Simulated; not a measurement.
## SiC (F-43m): I_C, q = −1

One charge state (−1) of a substitutional impurity in SiC (F-43m), run in a cell of 54 host atoms with 1 C taken out and 1 I put in.

Main program and level: unnamed code; plane-wave PAW DFT, r2SCAN; relaxation and single points of a defect supercell at fixed charge in a uniform background.

**1. The structure**

The cell holds 54 atoms: 27 Si, 26 C and 1 I. Cell: a = 9.242 Å, b = 9.242 Å, c = 9.242 Å, α = 60.0°, β = 60.0°, γ = 60.0°. It derives from SiC (space group F-43m). Nearest the centre at fractional (0.417, 0.417, 0.417): I28 at 0.00 Å, Si29 at 1.89 Å, Si33 at 1.89 Å, Si45 at 1.89 Å, Si27 at 1.89 Å, C46 at 3.08 Å, C34 at 3.08 Å, C16 at 3.08 Å. The cell carries charge −1.

The host's dielectric constants go in as inputs: 7.06 for the electrons alone, 10.43 with the ions, computed on the host (DFPT, PBEsol, on the r2SCAN cell), and a cell off the functional's own equilibrium shifts the ionic part.

The cell's shortest repeat is 9.2 Å.

**2. Relaxing the atoms, r2SCAN**

Random displacements of about 0.05 Å break the site symmetry at the start, so that the relaxation can reach a distorted minimum if there is one. Forces are taken on a 2×2×2 shifted mesh. The cell holds 1 electron more than the neutral one, with a uniform background that keeps it neutral on the whole.

qm1.relax/input.yaml reads:

```yaml
crystal:
  lattice:
    - [0.0, 6.53488873, 6.53488873]
    - [6.53488873, 0.0, 6.53488873]
    - [6.53488873, 6.53488873, 0.0]
  atoms:
    - { symbol: Si, position: [0.0, 0.0, 0.0] }
    - { symbol: C, position: [0.08333333, 0.08333333, 0.08333333] }
    - { symbol: Si, position: [0.0, 0.0, 0.33333333] }
    - { symbol: C, position: [0.08333333, 0.08333333, 0.41666667] }
    - { symbol: Si, position: [0.0, 0.0, 0.66666667] }
    - { symbol: C, position: [0.08333333, 0.08333333, 0.75] }
    - { symbol: Si, position: [0.0, 0.33333333, 0.0] }
    - { symbol: C, position: [0.08333333, 0.41666667, 0.08333333] }
    - { symbol: Si, position: [0.0, 0.33333333, 0.33333333] }
    - { symbol: C, position: [0.08333333, 0.41666667, 0.41666667] }
    - { symbol: Si, position: [0.0, 0.33333333, 0.66666667] }
    - { symbol: C, position: [0.08333333, 0.41666667, 0.75] }
    - { symbol: Si, position: [0.0, 0.66666667, 0.0] }
    - { symbol: C, position: [0.08333333, 0.75, 0.08333333] }
    - { symbol: Si, position: [0.0, 0.66666667, 0.33333333] }
    - { symbol: C, position: [0.08333333, 0.75, 0.41666667] }
    - { symbol: Si, position: [0.0, 0.66666667, 0.66666667] }
    - { symbol: C, position: [0.08333333, 0.75, 0.75] }
    - { symbol: Si, position: [0.33333333, 0.0, 0.0] }
    - { symbol: C, position: [0.41666667, 0.08333333, 0.08333333] }
    - { symbol: Si, position: [0.33333333, 0.0, 0.33333333] }
    - { symbol: C, position: [0.41666667, 0.08333333, 0.41666667] }
    - { symbol: Si, position: [0.33333333, 0.0, 0.66666667] }
    - { symbol: C, position: [0.41666667, 0.08333333, 0.75] }
    - { symbol: Si, position: [0.33333333, 0.33333333, 0.0] }
    - { symbol: C, position: [0.41666667, 0.41666667, 0.08333333] }
    - { symbol: Si, position: [0.33333333, 0.33333333, 0.33333333] }
    - { symbol: I, position: [0.41666667, 0.41666667, 0.41666667] }
    - { symbol: Si, position: [0.33333333, 0.33333333, 0.66666667] }
    - { symbol: C, position: [0.41666667, 0.41666667, 0.75] }
    - { symbol: Si, position: [0.33333333, 0.66666667, 0.0] }
    - { symbol: C, position: [0.41666667, 0.75, 0.08333333] }
    - { symbol: Si, position: [0.33333333, 0.66666667, 0.33333333] }
    - { symbol: C, position: [0.41666667, 0.75, 0.41666667] }
    - { symbol: Si, position: [0.33333333, 0.66666667, 0.66666667] }
    - { symbol: C, position: [0.41666667, 0.75, 0.75] }
    - { symbol: Si, position: [0.66666667, 0.0, 0.0] }
    - { symbol: C, position: [0.75, 0.08333333, 0.08333333] }
    - { symbol: Si, position: [0.66666667, 0.0, 0.33333333] }
    - { symbol: C, position: [0.75, 0.08333333, 0.41666667] }
    - { symbol: Si, position: [0.66666667, 0.0, 0.66666667] }
    - { symbol: C, position: [0.75, 0.08333333, 0.75] }
    - { symbol: Si, position: [0.66666667, 0.33333333, 0.0] }
    - { symbol: C, position: [0.75, 0.41666667, 0.08333333] }
    - { symbol: Si, position: [0.66666667, 0.33333333, 0.33333333] }
    - { symbol: C, position: [0.75, 0.41666667, 0.41666667] }
    - { symbol: Si, position: [0.66666667, 0.33333333, 0.66666667] }
    - { symbol: C, position: [0.75, 0.41666667, 0.75] }
    - { symbol: Si, position: [0.66666667, 0.66666667, 0.0] }
    - { symbol: C, position: [0.75, 0.75, 0.08333333] }
    - { symbol: Si, position: [0.66666667, 0.66666667, 0.33333333] }
    - { symbol: C, position: [0.75, 0.75, 0.41666667] }
    - { symbol: Si, position: [0.66666667, 0.66666667, 0.66666667] }
    - { symbol: C, position: [0.75, 0.75, 0.75] }
  host:
    repeats: [3, 3, 3]
    atoms:
      - { symbol: Si, position: [0.0, 0.0, 0.0] }
      - { symbol: C, position: [0.25, 0.25, 0.25] }
total_charge: -1
basis:
  ecutwfc: 500
  xc_grid: 2
hamiltonian:
  xc: r2scan
  pseudopotentials: { kind: paw, paw: { folder: soft_1 } }
kpoints:
  mp_grid: { grid: [2, 2, 2], shift: [0.5, 0.5, 0.5] }
scf:
  occupations: { method: fixed }
  max_iter: 80
output:
  forces: true
  charged_corrections:
    epsilon: 7.06
    static_epsilon: 10.43
    defect_position: [0.416667, 0.416667, 0.416667]
relax:
  f_tol: 0.02
  max_steps: 80
  random_displacement: { amplitude: 0.05, seed: 895 }
checkpoint:
  write: "../qm1.relax.run"
  compress: false
  write_wavefunctions: true
  write_every: 100000
```

On the command line:

```sh
> dft run input.yaml --threads 4 --pin off --max-ram 7536MiB --backend cpu --events-out ev --progress --plain --runs-dir out
```

Numbers of over 12 decimals in the logs are rounded to 6 here.

The log of the run:

```text
[... repeated set-up lines and file paths are left out, and long positions are rounded to six places ...]
Engine: dft, aarch64-unknown-linux-gnu
Pseudopotentials: kind: paw
Pseudopotential: Si, paw, valence charge 4, recommended cutoff 500 eV (meta_gga), soft_1/Si.paw
Pseudopotential: C, paw, valence charge 4, recommended cutoff 500 eV (meta_gga), soft_1/C.paw
Pseudopotential: I, paw, valence charge 17, recommended cutoff 500 eV (meta_gga), soft_1/I.paw
Functional definition: r2SCAN
  parameter k0 = 0.174
  parameter k1 = 0.065
  parameter a1 = 4.9479
  exchange = r2scan_x(k0 = k0, k1 = k1, a1 = a1)
  correlation = r2scan_c
Crystal: 54 atoms, lattice volume = 558.142 Å³
Basis set: ecut = 500 eV, 14163 PW (Γ), exchange–correlation on 144×144×144 points (8 copies of the dense FFT grid, shifted against one another)
Bands: 169, of which v1, the nominal top of the filled ones, is band 115 counted from 1 (114 counted from 0)
Symmetry: 1 space group operations
k-points: 4 of 8 (time reversal used)
Non-local potential: Si, projectors of the file, l = 0: 2, l = 1: 2, l = 2: 1
Non-local potential: C, projectors of the file, l = 0: 2, l = 1: 2, l = 2: 1
Non-local potential: I, projectors of the file, l = 0: 2, l = 1: 2, l = 2: 2, l = 3: 1
PAW form: soft (Blöchl's): semilocal exchange-correlation on the pseudo side does not see the compensation charge
PAW frozen core: Si, regenerated for the run's functional (the file was generated under x = pbe(κ = 0.804, μ = 0.219515), c = pbe(β = 0.066725))
PAW frozen core: C, regenerated for the run's functional (the file was generated under x = pbe(κ = 0.804, μ = 0.219515), c = pbe(β = 0.066725))
PAW frozen core: I, regenerated for the run's functional (the file was generated under x = pbe(κ = 0.804, μ = 0.219515), c = pbe(β = 0.066725))
PAW one-centre angular grid: Si, 302 points (default); XC on 160 Gauss nodes
PAW one-centre angular grid: C, 302 points (default); XC on 219 of its mesh's 2255 points in the sphere
PAW one-centre angular grid: I, 590 points (default); XC on 160 Gauss nodes
Initial density: superposition of atomic densities (chi_scale 0.1, normalization cell, long waves kept (reshape's long-wave potential 0.11 eV rms))
Initial wavefunctions: pseudopotential atomic-orbital guess
Functional: x = r2scan, c = r2scan; τ floored in thin density (d = 2e-4 eV/Å³)
SCF iter   1: F=—  HF=-31328.761226 eV  |F-HF|=—  |Δ(HF+E_count)|=         —  Δρ=1.32e-1  dr2=1.41e2  dr2_τ=1.37e1  ethr=3.10e-3  ⟨swp⟩=6.0  Hψ=2327  notcnv=0  defer=206
preconditioner: auto → Resta (q_TF=auto, 2.354 Å⁻¹)  ε∞=3.9  [insulator: Δε(μ)=0.157 eV  Ē_g=13.638 eV  n_scr=112 (ndim 8)  ℏωp=23.3 eV  f_vac=0.000  ε∞_Penn≈3.9]
SCF iter   2: F=—  HF=-31295.369145 eV  |F-HF|=—  |Δ(HF+E_count)|=    3.34e1  Δρ=4.95e-2  dr2=1.28e1  dr2_τ=1.43e0  ethr=3.10e-3  ⟨swp⟩=5.8  Hψ=1513  notcnv=0  defer=204
SCF iter   3: F=—  HF=-31295.605360 eV  |F-HF|=—  |Δ(HF+E_count)|=   2.36e-1  Δρ=1.98e-2  dr2=1.41e0  dr2_τ=3.67e-2  ethr=3.10e-3  ⟨swp⟩=3.0  Hψ=1181  notcnv=0  defer=203
SCF iter   4: F=—  HF=-31295.957644 eV  |F-HF|=—  |Δ(HF+E_count)|=   3.52e-1  Δρ=2.84e-3  dr2=8.91e-2  dr2_τ=3.79e-3  ethr=6.12e-4  ⟨swp⟩=3.8  Hψ=944  notcnv=0  defer=208
SCF iter   5: F=—  HF=-31295.954491 eV  |F-HF|=—  |Δ(HF+E_count)|=   3.15e-3  Δρ=7.37e-4  dr2=2.41e-3  dr2_τ=2.08e-4  ethr=3.87e-5  ⟨swp⟩=5.0  Hψ=956  notcnv=0  defer=208
SCF iter   6: F=—  HF=-31295.955299 eV  |F-HF|=—  |Δ(HF+E_count)|=   8.08e-4  Δρ=1.77e-4  dr2=1.86e-4  dr2_τ=1.46e-5  ethr=1.05e-6  ⟨swp⟩=2.0  Hψ=1140  notcnv=0  defer=208
SCF iter   7: F=—  HF=-31295.955331 eV  |F-HF|=—  |Δ(HF+E_count)|=   3.20e-5  Δρ=4.64e-5  dr2=1.76e-5  dr2_τ=1.42e-6  ethr=8.08e-8  ⟨swp⟩=2.8  Hψ=925  notcnv=0  defer=208
SCF iter   8: F=-31295.955330 eV  HF=-31295.955331 eV  |F-HF|=7.18e-7  |Δ(HF+E_count)|=   3.31e-7  Δρ=1.17e-5  dr2=1.31e-6  dr2_τ=1.07e-7  ethr=4.35e-9  ⟨swp⟩=6.2  Hψ=2316  notcnv=0
SCF 1 converged in 8 iterations: F = -31295.955330 eV  dr2 = 1.31e-6
  greatest PAW one-centre occupation: 1.000 electrons in one spin orbital (limit 2), on the I atom at site 27 (counted from 0), in its partial waves of l = 2
relax step   1: F+E_penalty+E_count = -31295.95533023 eV  Δ(F+E_penalty+E_count) = +0.000e0 eV  max|allowed force component| = 1.657e1 eV/Å  Δτ_max = 0.0000 Å  (8 SCF iters, dr2 threshold 1.00e-5 eV, accepted)
[... the SCF cycles and remarks between the steps are left out from here to the last step ...]
relax step   2: F+E_penalty+E_count = -31309.73713186 eV  Δ(F+E_penalty+E_count) = -1.378e1 eV  max|allowed force component| = 7.390e0 eV/Å  Δτ_max = 0.1950 Å  (6 SCF iters, dr2 threshold 1.00e-4 eV, accepted)
relax step   3: F+E_penalty+E_count = -31316.42065261 eV  Δ(F+E_penalty+E_count) = -6.684e0 eV  max|allowed force component| = 3.938e0 eV/Å  Δτ_max = 0.2000 Å  (6 SCF iters, dr2 threshold 1.00e-4 eV, accepted)
relax step   4: F+E_penalty+E_count = -31317.68721565 eV  Δ(F+E_penalty+E_count) = -1.267e0 eV  max|allowed force component| = 2.323e0 eV/Å  Δτ_max = 0.1619 Å  (7 SCF iters, dr2 threshold 1.00e-4 eV, accepted)
relax step   5: F+E_penalty+E_count = -31319.27402654 eV  Δ(F+E_penalty+E_count) = -1.587e0 eV  max|allowed force component| = 6.736e-1 eV/Å  Δτ_max = 0.1677 Å  (6 SCF iters, dr2 threshold 1.00e-4 eV, accepted)
relax step   6: F+E_penalty+E_count = -31319.40631251 eV  Δ(F+E_penalty+E_count) = -1.323e-1 eV  max|allowed force component| = 3.821e-1 eV/Å  Δτ_max = 0.0743 Å  (5 SCF iters, dr2 threshold 3.82e-5 eV, accepted)
relax step   7: F+E_penalty+E_count = -31319.43195784 eV  Δ(F+E_penalty+E_count) = -2.565e-2 eV  max|allowed force component| = 2.029e-1 eV/Å  Δτ_max = 0.0282 Å  (5 SCF iters, dr2 threshold 1.23e-5 eV, accepted)
relax step   8: F+E_penalty+E_count = -31319.44934050 eV  Δ(F+E_penalty+E_count) = -1.738e-2 eV  max|allowed force component| = 2.508e-1 eV/Å  Δτ_max = 0.0235 Å  (5 SCF iters, dr2 threshold 1.16e-5 eV, accepted)
relax step   9: F+E_penalty+E_count = -31319.40517322 eV  Δ(F+E_penalty+E_count) = +4.417e-2 eV  max|allowed force component| = 7.514e-1 eV/Å  Δτ_max = 0.1433 Å  (6 SCF iters, dr2 threshold 1.77e-5 eV, rejected (line search))
relax step  10: F+E_penalty+E_count = -31319.49926691 eV  Δ(F+E_penalty+E_count) = -4.993e-2 eV  max|allowed force component| = 2.726e-1 eV/Å  Δτ_max = 0.0717 Å  (7 SCF iters, accepted)
relax step  11: F+E_penalty+E_count = -31319.46137862 eV  Δ(F+E_penalty+E_count) = +3.789e-2 eV  max|allowed force component| = 4.212e-1 eV/Å  Δτ_max = 0.0971 Å  (5 SCF iters, dr2 threshold 7.43e-5 eV, rejected (line search))
relax step  12: F+E_penalty+E_count = -31319.50103389 eV  Δ(F+E_penalty+E_count) = -1.767e-3 eV  max|allowed force component| = 3.484e-1 eV/Å  Δτ_max = 0.0486 Å  (7 SCF iters, accepted)
relax step  13: F+E_penalty+E_count = -31319.52244998 eV  Δ(F+E_penalty+E_count) = -2.142e-2 eV  max|allowed force component| = 6.737e-2 eV/Å  Δτ_max = 0.0428 Å  (4 SCF iters, dr2 threshold 1.00e-4 eV, accepted)
relax step  14: F+E_penalty+E_count = -31319.52377103 eV  Δ(F+E_penalty+E_count) = -1.321e-3 eV  max|allowed force component| = 2.254e-2 eV/Å  Δτ_max = 0.0072 Å  (6 SCF iters, accepted)
SCF iter   1: F=—  HF=-31319.524245 eV  |F-HF|=—  |Δ(HF+E_count)|=         —  Δρ=1.79e-4  dr2=2.26e-4  dr2_τ=2.09e-4  ethr=1.14e-6  ⟨swp⟩=5.0  Hψ=1343  notcnv=0  defer=208
SCF iter   2: F=—  HF=-31319.524231 eV  |F-HF|=—  |Δ(HF+E_count)|=   1.45e-5  Δρ=9.55e-5  dr2=5.35e-5  dr2_τ=3.44e-7  ethr=9.81e-8  ⟨swp⟩=3.0  Hψ=1074  notcnv=0  defer=208
SCF iter   3: F=—  HF=-31319.523992 eV  |F-HF|=—  |Δ(HF+E_count)|=   2.38e-4  Δρ=1.66e-5  dr2=1.35e-6  dr2_τ=1.32e-7  ethr=2.33e-8  ⟨swp⟩=2.0  Hψ=839  notcnv=0  defer=196
SCF iter   4: F=—  HF=-31319.523993 eV  |F-HF|=—  |Δ(HF+E_count)|=   2.78e-7  Δρ=5.79e-6  dr2=1.69e-7  dr2_τ=6.39e-9  ethr=5.85e-10  ⟨swp⟩=2.0  Hψ=919  notcnv=0  defer=196
SCF iter   5: F=-31319.523993 eV  HF=-31319.523993 eV  |F-HF|=1.17e-8  |Δ(HF+E_count)|=   5.31e-8  Δρ=1.45e-6  dr2=2.28e-8  dr2_τ=1.04e-9  ethr=4.35e-11  ⟨swp⟩=5.0  Hψ=2056  notcnv=0
SCF 15 converged in 5 iterations: F = -31319.523993 eV  dr2 = 2.28e-8
relax step  15: F+E_penalty+E_count = -31319.52399260 eV  Δ(F+E_penalty+E_count) = -2.216e-4 eV  max|allowed force component| = 8.920e-3 eV/Å  Δτ_max = 0.0025 Å  (5 SCF iters, accepted)
NSCF: frozen V_eff on 4 k-points
the band table was solved once a step of the walk had ended and its energy, with any forces and stress, was formed, with the checks that follow a solve (3989 applications of the Hamiltonian). They found nothing against the state; [...]
iter 1 solved again at ethr=9.93e-12 eV; its pass at ethr=3.10e-3 eV (dr2=2.28e-8 eV) is discarded
SCF iter   1: F=—  HF=-31319.523993 eV  |F-HF|=—  |Δ(HF+E_count)|=         —  Δρ=1.45e-6  dr2=2.29e-8  dr2_τ=1.04e-9  ethr=9.93e-12  ⟨swp⟩=1.0  Hψ=1888  notcnv=0
SCF iter   2: F=-31319.523993 eV  HF=-31319.523993 eV  |F-HF|=1.50e-9  |Δ(HF+E_count)|=  6.44e-10  Δρ=7.40e-7  dr2=2.60e-9  dr2_τ=1.25e-10  ethr=9.93e-12  ⟨swp⟩=4.0  Hψ=1500  notcnv=0
SCF 16 converged in 2 iterations: F = -31319.523993 eV  dr2 = 2.60e-9
NSCF: frozen V_eff on 4 k-points
the band table was solved once a step of the walk had ended and its energy, with any forces and stress, was formed, with the checks that follow a solve (2606 applications of the Hamiltonian). They found nothing against the state; [...]
SCF converged after 2 iterations
Free energy (F): -31319.523993 eV
Harris-Foulkes:  -31319.523993 eV  (|F-HF|=1.50e-9)
Internal energy: -31319.523993 eV  (E = F + TS)
E sigma→0 (E₀):  -31319.523993 eV
Fermi energy:    12.241490 eV
--- Per-component energies (eV) ---
  E_band       = 456.561712
  E_kinetic    = 3744.714190
  E_local      = -4593.670643  (includes V_loc(G=0)·N_el)
  E_nonlocal   = 1292.223920
  E_hartree    = 1861.828365
  E_xc         = -2818.922897
  E_vxc        = -3273.174314  (∫ρ·V_xc dr)
  E_paw        = -21445.617458  (= ΣΔE_a)
  E_vpaw       = -590.872694  (= ΣTr[D̂ρ^β])
  E_aug_tail   = -0.000279  (compensation charges beyond the density's cutoff)
  E_vtau       = 153.684663  (kinetic-family band-sum trace: ∫τ·v_τ [+ j·A + Jᵃ·Aᵃ] dr)
  E_ewald      = -9357.444466
  E_core_change = -2.634724  (= ΣΔE_core)
  E_smearing   = -0.000000  (= −TS)
  E_closure    = -0.000000  (closes the sum)
  E_deformation_potential = -18.683905  (in the stress; not in F)
  Σ components = -31319.523993   (vs F -31319.523993, Δ=0.00e0)
--- Forces (eV/Å), atoms counted from 1 ---
  atom   1  Si     0.00203759     0.00175349     0.00461113
  atom   2  C      0.00040195     0.00141050    -0.00258008
  [... 9 atoms left out ...]
  atom  12  C     -0.00411806    -0.00348229     0.00486895
  [... 3 atoms left out ...]
  atom  16  C      0.00366513    -0.00028549     0.00096242
  [... 10 atoms left out ...]
  atom  27  Si     0.00037628     0.00041934    -0.00594283
  atom  28  I      0.00693749     0.00569627    -0.00686721
  atom  29  Si    -0.00134259    -0.00117186    -0.00089365
  atom  30  C      0.00074573     0.00175579    -0.00168496
  [... 2 atoms left out ...]
  atom  33  Si    -0.00179036    -0.00511091    -0.00268846
  atom  34  C      0.00894191    -0.00055416     0.00838406
  [... 10 atoms left out ...]
  atom  45  Si    -0.00486655    -0.00212086    -0.00112640
  atom  46  C      0.00180365     0.00743816     0.00632419
  [... 8 atoms left out ...]
  max |Σ_I F_I| component: 3.39e-3 eV/Å
--- Charged-cell corrections in eV (Makov–Payne, q = -1.000 e, ε = 10.430) ---
  F (periodic)     = -31319.523993  (uncorrected; the corrections below are reported, never added to it)
  E_corr1          = +0.242156  (monopole, q²α_M/2εL)
  F Makov-Payne    = -31319.281836  (F + E_corr1; no measured alignment; for a localised charge, not one spread in a band: unchecked)
  no potential alignment in this run, which stands beside a crystal: run the host's input off dft write-host-input, and read the two finished runs by dft place-levels (neither reads a slab, a wire or a sheet, whose cell leaves a vacuum)
--- Band table (eV) ---
  k-point 0: bands = ["-36.8159", "-36.8003", "-36.7400", "-36.7267", [... 161 left out ...] "18.6767", "18.8206", "18.8223", "18.9385"]
  k-point 1: bands = ["-36.8159", "-36.8003", "-36.7400", "-36.7267", [... 161 left out ...] "18.6035", "18.6596", "18.6793", "18.7474"]
  [... further k-points left out ...]
--- Relaxed structure (15 steps of the walk, 13 accepted, 0 SCFs on fresh bases) ---
  F+E_penalty+E_count = -31319.52399260 eV   max|allowed force component| = 8.920e-3 eV/Å
  atoms:
    - { symbol: Si, position: [-0.000201, -0.001181, 0.000452] }
    - { symbol: C, position: [0.080193, 0.079213, 0.087144] }
    [... 9 atoms left out ...]
    - { symbol: C, position: [0.075323, 0.420179, 0.750329] }
    [... 3 atoms left out ...]
    - { symbol: C, position: [0.080234, 0.752362, 0.416814] }
    [... 10 atoms left out ...]
    - { symbol: Si, position: [0.302009, 0.301037, 0.299579] }
    - { symbol: I, position: [0.408647, 0.407635, 0.424422] }
    - { symbol: Si, position: [0.303154, 0.302182, 0.760389] }
    - { symbol: C, position: [0.420109, 0.419128, 0.752354] }
    [... 2 atoms left out ...]
    - { symbol: Si, position: [0.317730, 0.722100, 0.313389] }
    - { symbol: C, position: [0.417576, 0.755877, 0.416027] }
    [... 10 atoms left out ...]
    - { symbol: Si, position: [0.723107, 0.316741, 0.313383] }
    - { symbol: C, position: [0.756906, 0.416576, 0.416014] }
    [... 8 atoms left out ...]
```

Elapsed: 5.7 min, on 4 threads of Arm Neoverse V1, shared host; peak memory 2.9 GiB; 22 min of CPU time.

Step by step:

| step | energy less that of the first step (eV) | largest force component (eV/Å) |
| --- | --- | --- |
| 1 | 0.0000 | 16.5736 |
| 2 | -13.7818 | 7.3895 |
| 3 | -20.4653 | 3.9377 |
| 4 | -21.7319 | 2.3226 |
| 5 | -23.3187 | 0.6736 |
| 6 | -23.4510 | 0.3821 |
| 7 | -23.4766 | 0.2029 |
| 8 | -23.4940 | 0.2508 |
| 9 | -23.4498 | 0.7514 |
| 10 | -23.5439 | 0.2726 |
| 11 | -23.5060 | 0.4212 |
| 12 | -23.5457 | 0.3484 |
| 13 | -23.5671 | 0.0674 |
| 14 | -23.5684 | 0.0225 |
| 15 | -23.5687 | 0.0089 |

Relaxation steps 9, 11 were tried and not accepted.

The atoms that moved most (Å, from the sites as typed, ahead of the random displacement, the mean shift of all atoms taken out):

| atom | dx | dy | dz | length |
| --- | --- | --- | --- | --- |
| Si27 | -0.426 | -0.426 | -0.410 | 0.729 |
| Si29 | 0.414 | 0.414 | -0.395 | 0.706 |
| Si45 | -0.233 | 0.237 | 0.266 | 0.426 |
| Si33 | 0.237 | -0.233 | 0.266 | 0.426 |
| I28 | -0.003 | -0.003 | -0.106 | 0.106 |
| Si9 | -0.050 | 0.043 | 0.048 | 0.082 |
| Si21 | 0.043 | -0.050 | 0.048 | 0.081 |
| Si25 | 0.007 | 0.007 | -0.074 | 0.074 |

The largest force component ends at 0.0089 eV/Å, within the tolerance of 0.02 eV/Å. The energy fell by 23.57 eV, counted from the randomly displaced start.

Neighbours of I28 at the end:

```
atom  distance (Å)
Si45         2.375
Si33         2.376
Si29         2.537
Si27         2.553
 C22         3.044
 C10         3.044
 C24         3.047
 C12         3.048
```

Among the atoms that came to bonding distance: Si29–Si7 2.48 Å (from 3.08); Si29–Si19 2.48 Å (from 3.08); Si29–Si25 2.53 Å (from 3.08).

(Part 1 of 2 ends here.)

[Logs are printed without paths, hosts, clocks, repeated set-up lines and the standing remarks that a program may print on its own settings, such as how far it seeks lower states.]

[Hosts, paths, dates, database ids (printed as entryN), source tags and the programs' standing remarks are cut or masked in the printed files.]

[A defect's name tells the site on which it was built; relaxed atoms can leave that site.]

[For some hosts the program warned that the k-mesh of the response run may be too coarse for force constants and the static dielectric constant; such warnings are not shown here.]
